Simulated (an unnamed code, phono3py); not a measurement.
## Scattering channels in CeO2 (Fm-3m), one at a time

The second- and third-order constants of CeO2 come from an earlier supercell run; what does phono3py make of them?

Experimental results on record:
- thermal conductivity 10.8 W/m/K near room temperature (given in “Predicting the lattice thermal conductivity of solids by solving the Boltzmann transport equation: AFLOW - AAPL an automated, accurate and efficient framework”, 2017, arXiv:1611.05481)

Calculated with the unnamed code and phono3py 4.10.0; DFT r2SCAN, scalar-relativistic, plane waves, PAW, in the first sound run; inputs show where later runs differ.

This is a report of a sequence of runs, with most program output left out.

## (1) Set-up

Symmetry: Fm-3m, No. 225, cubic system. Conventional cell: a = 5.437 Å, b = 5.437 Å, c = 5.437 Å, α = 90.00°, β = 90.00°, γ = 90.00°. Nearest to Ce lie 8 O at 2.35 Å. Nearest to O lie 4 Ce at 2.35 Å. Farther neighbours and most contacts between anions are not listed.

## (2) The earlier run that gave the force constants

File input.yaml:

```yaml
crystal:
  lattice:
    - [0.0, 2.7187077437, 2.7187077437]
    - [2.7187077437, 0.0, 2.7187077437]
    - [2.7187077437, 2.7187077437, 0.0]
  atoms:
    - { symbol: Ce, position: [0.0, 0.0, 0.0] }
    - { symbol: O, position: [0.25, 0.25, 0.25] }
    - { symbol: O, position: [0.75, 0.75, 0.75] }
kpoints:
  mp_grid: { grid: [6, 6, 6] }
hamiltonian:
  xc: r2scan
scf:
  occupations: { method: fixed }
output:
  eigenvalues: true
phonons:
  method: fd
  dielectric: true
  qmesh: [6, 6, 6]
  temperatures: { t_max: 1000, t_step: 50 }
  qpath:
    path:
      - [[0.0, 0.0, 0.0], [0.5, 0.0, 0.5], [0.5, 0.25, 0.75], [0.375, 0.375, 0.75], [0.0, 0.0, 0.0], [0.5, 0.5, 0.5], [0.625, 0.25, 0.625], [0.5, 0.25, 0.75], [0.5, 0.5, 0.5], [0.375, 0.375, 0.75]]
      - [[0.625, 0.25, 0.625], [0.5, 0.0, 0.5]]
    npoints: 10
  third_order: { supercell: [3, 3, 3], pair_cutoff: 4.608 }
  lattice_thermal_conductivity:
    qmesh: [19, 19, 19]
    temperatures: [100.0, 150.0, 200.0, 300.0, 400.0, 500.0, 600.0, 800.0]
    isotope_mass_variance:
      - { species: Ce, variance: 2.25e-05 }
      - { species: O, variance: 3.359e-05 }
    solution: relaxation_time
```

Run with:

```bash
> dft run input.yaml --threads 18 --pin off --max-ram 92160MiB --backend cuda --events-out ev --progress --plain --runs-dir out
```

Wall time 6.5 min (1 × NVIDIA GB200 with 18 threads of Arm Neoverse V2, shared host); peak memory 2.2 GiB; 24 min of CPU time.

This step gave:

```
highest frequency            : 581.5 cm⁻¹
κ at 300 K (relaxation time) : 12.55 W/m/K
dipole term                  : run
third-order blocks           : 2139
```

## (3) Relaxation-time solution

The base run: each mode relaxes on its own with natural isotopes, and rates are split into normal and umklapp parts.

This step: DFT r2SCAN, scalar-relativistic, plane waves, PAW; phono3py on the unnamed code's force constants (phono3py 4.10.0).

File phono3py.yaml:

```yaml
phono3py:
  version: "4.10.0"
  frequency_unit_conversion_factor: 15.633302
  symmetry_tolerance: 1.00000e-05

physical_unit:
  atomic_mass: "AMU"
  length: "angstrom"

space_group:
  type: "Fm-3m"
  number: 225
  Hall_symbol: "-F 4 2 3"

primitive_matrix:
- [  1.000000000000000,  0.000000000000000,  0.000000000000000 ]
- [  0.000000000000000,  1.000000000000000,  0.000000000000000 ]
- [  0.000000000000000,  0.000000000000000,  1.000000000000000 ]

supercell_matrix:
- [   3,   0,   0 ]
- [   0,   3,   0 ]
- [   0,   0,   3 ]

# [primitive_cell block left out]
unit_cell:
  lattice:
  - [     0.000000000000000,     2.718707743700000,     2.718707743700000 ] # a
  - [     2.718707743700000,     0.000000000000000,     2.718707743700000 ] # b
  - [     2.718707743700000,     2.718707743700000,     0.000000000000000 ] # c
  points:
  - symbol: Ce # 1
    coordinates: [  0.000000000000000,  0.000000000000000,  0.000000000000000 ]
    mass: 140.116000
    reduced_to: 1
  - symbol: O # 2
    coordinates: [  0.250000000000000,  0.250000000000000,  0.250000000000000 ]
    mass: 15.999000
    reduced_to: 2
  - symbol: O # 3
    coordinates: [  0.750000000000000,  0.750000000000000,  0.750000000000000 ]
    mass: 15.999000
    reduced_to: 3

# [supercell block left out]
phonon_supercell_matrix:
- [   6,   0,   0 ]
- [   0,   6,   0 ]
- [   0,   0,   6 ]

# [phonon_primitive_cell block left out]
# [phonon_supercell block left out]
nac:
  born_effective_charge:
  - # 1 (Ce)
    - [  5.727580120160703,  0.000000000000000,  0.000000000000000 ]
    - [  0.000000000000000,  5.727580120160703,  0.000000000000000 ]
    - [  0.000000000000000,  0.000000000000000,  5.727580120160703 ]
  - # 2 (O)
    - [ -2.863790060080352,  0.000000000000000,  0.000000000000000 ]
    - [  0.000000000000000, -2.863790060080352,  0.000000000000000 ]
    - [  0.000000000000000,  0.000000000000000, -2.863790060080352 ]
  - # 3 (O)
    - [ -2.863790060080352,  0.000000000000000,  0.000000000000000 ]
    - [  0.000000000000000, -2.863790060080352,  0.000000000000000 ]
    - [  0.000000000000000,  0.000000000000000, -2.863790060080352 ]
  dielectric_constant:
    - [  6.927728555990936,  0.000000000000000,  0.000000000000000 ]
    - [  0.000000000000000,  6.927728555990935,  0.000000000000000 ]
    - [  0.000000000000000,  0.000000000000000,  6.927728555990935 ]
  unit_conversion_factor: 14.399645
```

Run with:

```bash
> phono3py phono3py.yaml --mesh 19 19 19 --br --isotope --nu --ts 100 150 200 300 400 500 600 800
```

Wall time 85 s (8 threads of Arm Neoverse V1, shared host); peak memory 0.17 GiB; 11 min of CPU time.

Numbers from this step:

```
κ at 300 K                                       : 11.99 W/m/K
κ xx, yy, zz at 300 K                            : 11.99, 11.99, 11.99 W/m/K
normal share of three-phonon scattering at 300 K : 0.48
```

W/m/K. Kappa, by row:

```
T (K)     xx     yy     zz  yz  xz  xy
  100   41.8   41.8   41.8   0   0   0
  150  24.96  24.96  24.96   0   0   0
  200  18.22  18.22  18.22   0   0   0
  300  11.99  11.99  11.99   0   0   0
  400  8.968  8.968  8.968   0   0   0
  500  7.168  7.168  7.168   0   0   0
  600  5.971  5.971  5.971   0   0   0
  800  4.477  4.477  4.477   0   0   0
```

Table of lattice thermal conductivity, xx by temperature:

```
temperature (K)  lattice thermal conductivity, xx (W/m/K)
            100                                      41.8
            150                                      25.0
            200                                      18.2
            300                                      12.0
            400                                      8.97
            500                                      7.17
            600                                      5.97
            800                                      4.48
```

Mean scattering rate at 300 K against frequency:

```
frequency (THz)  normal (1/ps)  umklapp (1/ps)
           0.36         0.0112          0.0012
           1.09         0.0438          0.0123
           1.82         0.0895          0.0333
           2.54          0.128          0.0671
           3.27          0.123           0.116
           4.00          0.136           0.175
           4.73          0.249           0.248
           5.45          0.346           0.366
           6.18          0.417           0.506
           6.91          0.526           0.634
           7.63          0.567           0.573
           8.36          0.518           0.546
           9.09          0.666           0.738
           9.82          0.793            0.96
          10.54          0.939           0.944
          11.27          0.815            1.03
          12.00          0.704           0.992
          12.72          0.818           0.887
          13.45          0.738            1.01
          14.18          0.529            1.03
          14.90              -               -
          15.63           1.75            2.06
          16.36           1.69            1.94
          17.09           1.55            2.76
```

The base value at 300 K is 12.0 W/(m K).

The lattice thermal conductivity, xx is 12.0 W/m/K at 300 K, going as T^-1.0 above 200 K.

## (4) Two programs, one set of constants

This step: DFT r2SCAN, scalar-relativistic, plane waves, PAW (unnamed code).

The unnamed code's figure includes its coherence part. Comparison, by row:

```
T (K)  unnamed RTA (W/m/K)  phono3py RTA (W/m/K)  difference (%)
  100               42.68                  41.8           -2.06
  150               25.53                 24.96           -2.23
  200               18.77                 18.22           -2.93
  300               12.55                 11.99           -4.46
  400               9.535                 8.968           -5.95
  500               7.743                 7.168           -7.43
  600               6.551                 5.971           -8.85
  800               5.062                 4.477          -11.56
```

## (5) Without isotopes, third order supercell 3×3×3, supercell 6×6×6

Leaving out the isotope term shows how much the natural mass disorder scatters.

This step: DFT r2SCAN, scalar-relativistic, plane waves, PAW; phono3py on the unnamed code's force constants (phono3py 4.10.0).

phono3py.yaml is that of step 3.

Run with:

```bash
> phono3py phono3py.yaml --mesh 19 19 19 --br --ts 100 150 200 300 400 500 600 800
```

It took 82 s on 8 threads; peak memory 0.17 GiB.

This step gave:

```
κ at 300 K            : 12.01 W/m/K
κ xx, yy, zz at 300 K : 12.01, 12.01, 12.01 W/m/K
```

W/m/K. Kappa, by row:

```
T (K)     xx     yy     zz  yz  xz  xy
  100  42.08  42.08  42.08   0   0   0
  150  25.05  25.05  25.05   0   0   0
  200  18.27  18.27  18.27   0   0   0
  300  12.01  12.01  12.01   0   0   0
  400  8.978  8.978  8.978   0   0   0
  500  7.174  7.174  7.174   0   0   0
  600  5.975  5.975  5.975   0   0   0
  800  4.479  4.479  4.479   0   0   0
```

Nothing changes, since the natural mass variance of these elements is zero or negligible.

## (6) Another q-mesh, third order supercell 3×3×3, supercell 6×6×6

The q-mesh of the transport sums changes, with the same scattering terms.

phono3py.yaml is that of step 5.

Run with:

```bash
> phono3py phono3py.yaml --mesh 5 5 5 --br --isotope --ts 100 300 600
```

Wall time 4.7 s (8 threads); peak memory 0.17 GiB.

Numbers from this step:

```yaml
kappa_at_300_k: 9.051 W/m/K
kappa_xx_yy_zz_at_300_k: 9.051, 9.051, 9.051 W/m/K
```

W/m/K. Kappa, by row:

```
T (K)     xx     yy     zz  yz  xz  xy
  100  29.32  29.32  29.32   0   0   0
  300  9.051  9.051  9.051   0   0   0
  600  4.512  4.512  4.512   0   0   0
```

This mesh is too coarse for the transport sums: κ at 300 K comes out at 9.05 against 12.0 W/(m K) in the base run.

## (7) Another q-mesh, third order supercell 3×3×3, supercell 6×6×6 (run 2)

phono3py.yaml is that of step 6.

Run with:

```bash
> phono3py phono3py.yaml --mesh 7 7 7 --br --isotope --ts 100 300 600
```

Run time: 4.9 s. Hardware: 8 threads; peak memory 0.17 GiB; 6.8 s of CPU time.

κ at 300 K goes from 12.0 in the base run to 10.6 W/(m K).

## (8) Another q-mesh, third order supercell 3×3×3, supercell 6×6×6 (run 3)

phono3py.yaml is that of step 7.

Run with:

```bash
> phono3py phono3py.yaml --mesh 11 11 11 --br --isotope --ts 100 300 600
```

Elapsed: 8.2 s, on 8 threads; peak memory 0.17 GiB.

κ at 300 K goes from 12.0 in the base run to 11.4 W/(m K).

## (9) Another q-mesh, third order supercell 3×3×3, supercell 6×6×6 (run 4)

phono3py.yaml is that of step 8.

Run with:

```bash
> phono3py phono3py.yaml --mesh 13 13 13 --br --isotope --ts 100 300 600
```

Wall time 14 s (8 threads); peak memory 0.17 GiB.

W/m/K. Kappa, by row:

```
T (K)     xx     yy     zz  yz  xz  xy
  100  39.69  39.69  39.69   0   0   0
  300  11.57  11.57  11.57   0   0   0
  600  5.764  5.764  5.764   0   0   0
```

κ at 300 K goes from 12.0 in the base run to 11.6 W/(m K).

## (10) Another q-mesh, third order supercell 3×3×3, supercell 6×6×6 (run 5)

phono3py.yaml is that of step 9.

Run with:

```bash
> phono3py phono3py.yaml --mesh 23 23 23 --br --isotope --ts 100 300 600
```

The job ended after 4.2 min (8 threads; peak memory 0.2 GiB; 33 min of CPU time).

W/m/K. Kappa, by row:

```
T (K)     xx     yy     zz  yz  xz  xy
  100  42.47  42.47  42.47   0   0   0
  300  12.15  12.15  12.15   0   0   0
  600   6.05   6.05   6.05   0   0   0
```

κ at 300 K goes from 12.0 in the base run to 12.2 W/(m K).

## (11) Mesh convergence

This step: DFT r2SCAN, scalar-relativistic, plane waves, PAW (phono3py 4.10.0).

Series, by row:

```
mesh points along each axis  kappa at 100 K (W/m/K)  kappa at 300 K (W/m/K)  kappa at 600 K (W/m/K)  seconds
                          5                   29.32                   9.051                   4.512     4.68
                          7                   35.82                   10.55                   5.253     4.93
                         11                   39.23                   11.43                   5.691     8.18
                         13                   39.69                   11.57                   5.764    13.65
                         19                    41.8                   11.99                   5.971    84.56
                         23                   42.47                   12.15                    6.05    254.1
```

## (12) Boundary scattering, third order supercell 3×3×3, supercell 6×6×6

A boundary term v/L is added to each rate, a simple model of grains or a thin sample.

This step: DFT r2SCAN, scalar-relativistic, plane waves, PAW; phono3py on the unnamed code's force constants (phono3py 4.10.0).

phono3py.yaml is that of step 10.

Run with:

```bash
> phono3py phono3py.yaml --mesh 19 19 19 --br --isotope --boundary-mfp 0.3 --ts 100 150 200 300 400 500 600 800
```

Wall time 85 s (8 threads); peak memory 0.17 GiB; 11 min of CPU time.

This step gave:

```
κ at 300 K            : 11.08 W/m/K
κ xx, yy, zz at 300 K : 11.08, 11.08, 11.08 W/m/K
```

W/m/K. Kappa, by row:

```
T (K)     xx     yy     zz  yz  xz  xy
  100  28.04  28.04  28.04   0   0   0
  150  20.49  20.49  20.49   0   0   0
  200     16     16     16   0   0   0
  300  11.08  11.08  11.08   0   0   0
  400  8.458  8.458  8.458   0   0   0
  500   6.84   6.84   6.84   0   0   0
  600  5.741  5.741  5.741   0   0   0
  800  4.345  4.345  4.345   0   0   0
```

κ at 300 K goes from 12.0 in the base run to 11.1 W/(m K).

## (13) Boundary scattering, third order supercell 3×3×3, supercell 6×6×6 (run 2)

phono3py.yaml is that of step 12.

Run with:

```bash
> phono3py phono3py.yaml --mesh 19 19 19 --br --isotope --boundary-mfp 1 --ts 100 150 200 300 400 500 600 800
```

Wall time 85 s (8 threads); peak memory 0.17 GiB; 10 min of CPU time.

This step gave:

| Quantity | Value |
| --- | --- |
| κ at 300 K | 11.65 W/m/K |
| κ xx, yy, zz at 300 K | 11.65, 11.65, 11.65 W/m/K |

W/m/K. Kappa, by row:

```
T (K)     xx     yy     zz  yz  xz  xy
  100  34.51  34.51  34.51   0   0   0
  150  22.97  22.97  22.97   0   0   0
  200  17.32  17.32  17.32   0   0   0
  300  11.65  11.65  11.65   0   0   0
  400  8.787  8.787  8.787   0   0   0
  500  7.054  7.054  7.054   0   0   0
  600  5.893  5.893  5.893   0   0   0
  800  4.433  4.433  4.433   0   0   0
```

κ at 300 K goes from 12.0 in the base run to 11.7 W/(m K).

## (14) Direct solution of the linearised equation, third order supercell 3×3×3, supercell 6×6×6

Solving the linearised equation directly keeps the heat that normal processes pass on between modes; it is dearer, so the mesh may be smaller.

phono3py.yaml is that of step 13.

Run with:

```bash
> phono3py phono3py.yaml --mesh 15 15 15 --lbte --isotope --ts 100 300 600
```

Elapsed: 2.5 min, on 8 threads; peak memory 0.45 GiB; 4.9 min of CPU time.

Numbers from this step:

- κ at 300 K: 11.85 W/m/K
- κ xx, yy, zz at 300 K: 11.85, 11.85, 11.85 W/m/K

W/m/K. Kappa, by row:

```
T (K)     xx     yy     zz  yz  xz  xy  RTA mean
  100  40.38  40.38  40.38   0   0   0     40.51
  300  11.85  11.85  11.85   0   0   0     11.72
  600  5.928  5.928  5.928   0   0   0      5.84
```

On this mesh the direct solution gives 11.8 W/(m K) at 300 K; the base run used another mesh, so the two can't be set side by side.

## (15) Adding coherences, third order supercell 3×3×3, supercell 6×6×6

Close branches can carry heat by tunnelling between them, which the particle picture leaves out.

phono3py.yaml is that of step 14.

Run with:

```bash
> phono3py phono3py.yaml --mesh 19 19 19 --br --isotope --tt smm19 --ts 100 150 200 300 400 500 600 800
```

Elapsed: 85 s, on 8 threads; peak memory 0.17 GiB; 10 min of CPU time.

This step gave:

- κ at 300 K: 12.48 W/m/K
- κ xx, yy, zz at 300 K: 12.48, 12.48, 12.48 W/m/K

W/m/K. Kappa, by row:

```
T (K)     xx     yy     zz  yz  xz  xy  intra mean  inter mean
  100  42.26  42.26  42.26   0   0   0        41.8      0.4576
  150  25.35  25.35  25.35   0   0   0       24.96      0.3924
  200  18.65  18.65  18.65   0   0   0       18.22      0.4283
  300  12.48  12.48  12.48   0   0   0       11.99       0.489
  400   9.49   9.49   9.49   0   0   0       8.968      0.5224
  500   7.71   7.71   7.71   0   0   0       7.168      0.5423
  600  6.526  6.526  6.526   0   0   0       5.971      0.5554
  800  5.048  5.048  5.048   0   0   0       4.477      0.5711
```

κ at 300 K goes from 12.0 in the base run to 12.5 W/(m K).

## (16) Gaussian smearing, third order supercell 3×3×3, supercell 6×6×6

A Gaussian replaces the tetrahedron method for energy conservation; its width must match the mesh.

phono3py.yaml is that of step 15.

Run with:

```bash
> phono3py phono3py.yaml --mesh 19 19 19 --br --isotope --sigma 0.4 --ts 100 300 600
```

The job ended after 78 s (8 threads; peak memory 0.17 GiB; 9.7 min of CPU time).

This step gave:

| Item | Value |
| --- | --- |
| κ at 300 K | 11.83 W/m/K |
| κ xx, yy, zz at 300 K | 11.83, 11.83, 11.83 W/m/K |

W/m/K. Kappa, by row:

```
T (K)     xx     yy     zz  yz  xz  xy
  100  41.05  41.05  41.05   0   0   0
  300  11.83  11.83  11.83   0   0   0
  600  5.889  5.889  5.889   0   0   0
```

With a width of 0.4 THz κ at 300 K is 11.8 W/(m K), -1.3 % from the tetrahedron value.

## (17) Gaussian smearing, third order supercell 3×3×3, supercell 6×6×6 (run 2)

phono3py.yaml is that of step 16.

Run with:

```bash
> phono3py phono3py.yaml --mesh 19 19 19 --br --isotope --sigma 1 --ts 100 300 600
```

It took 76 s on 8 threads; peak memory 0.17 GiB; 9.4 min of CPU time.

This step gave:

| Quantity | Value |
| --- | --- |
| κ at 300 K | 12.47 W/m/K |
| κ xx, yy, zz at 300 K | 12.47, 12.47, 12.47 W/m/K |

With a width of 1 THz κ at 300 K is 12.5 W/(m K), +4.0 % from the tetrahedron value; a width this large blurs energy conservation.

For the κ at 300 K, step 16 gave 11.8 W/m/K; this run, with sigma 1 THz, gives 12.5 W/m/K (+5 %).

## (18) Two-phonon phase space, third order supercell 3×3×3, supercell 6×6×6

The two-phonon density of states counts the channels open to a mode, without matrix elements.

phono3py.yaml is that of step 17.

Run with:

```bash
> phono3py phono3py.yaml --mesh 23 23 23 --jdos --gp 0 --num-freq-points 80
```

Run time: 4.9 s. Hardware: 8 threads; peak memory 0.19 GiB; 6.9 s of CPU time.

The joint density of states at Gamma by frequency; read off at these points:

```
frequency (THz)  absorption class (1/THz)  decay class (1/THz)
            0.0                         0                    0
            1.3                      6.90               0.0146
            2.2                      8.21               0.0461
            3.1                      8.80               0.0958
            3.5                      7.17                0.131
            4.9                      7.32                0.290
            6.2                      6.68                0.653
            7.1                      4.70                 1.51
            8.4                      3.99                 1.34
            9.8                      4.88                 3.02
           10.7                      4.84                 4.15
           11.1                      1.56                 3.42
           12.0                      1.64                 3.77
           12.9                      2.61                 3.89
           13.3                      1.83                 4.22
           14.6                     0.193                 4.46
           15.5                    0.0283                 4.81
           16.9                         0                 5.26
           18.2                         0                 3.30
           19.5                         0                 4.51
           20.4                         0                 5.37
           21.7                         0                 4.86
           23.1                         0                 2.68
           23.9                         0                 3.31
           25.3                         0                 2.88
           26.6                         0                 1.77
           27.9                         0                 1.14
           28.8                         0                 1.10
           30.2                         0                 1.28
           31.5                         0                0.102
           32.8                         0                0.378
           33.7                         0                0.364
           35.0                         0                    0
```

Distinct peaks of the joint density of states at Gamma (absorption class) stand at 2.2, 3.1, 10.7 and 12.9 THz; the one at 3.11 THz is strongest.

[end of part 1 of 2]

[Logs are printed without paths, hosts, clocks, repeated set-up lines and the standing remarks that a program may print on its own settings, such as how far it seeks lower states.]

[Hosts, paths, dates, database ids (printed as entryN), source tags and the programs' standing remarks are cut or masked in the printed files.]

[A step with changed settings may run another functional than the one named; its input shows which.]
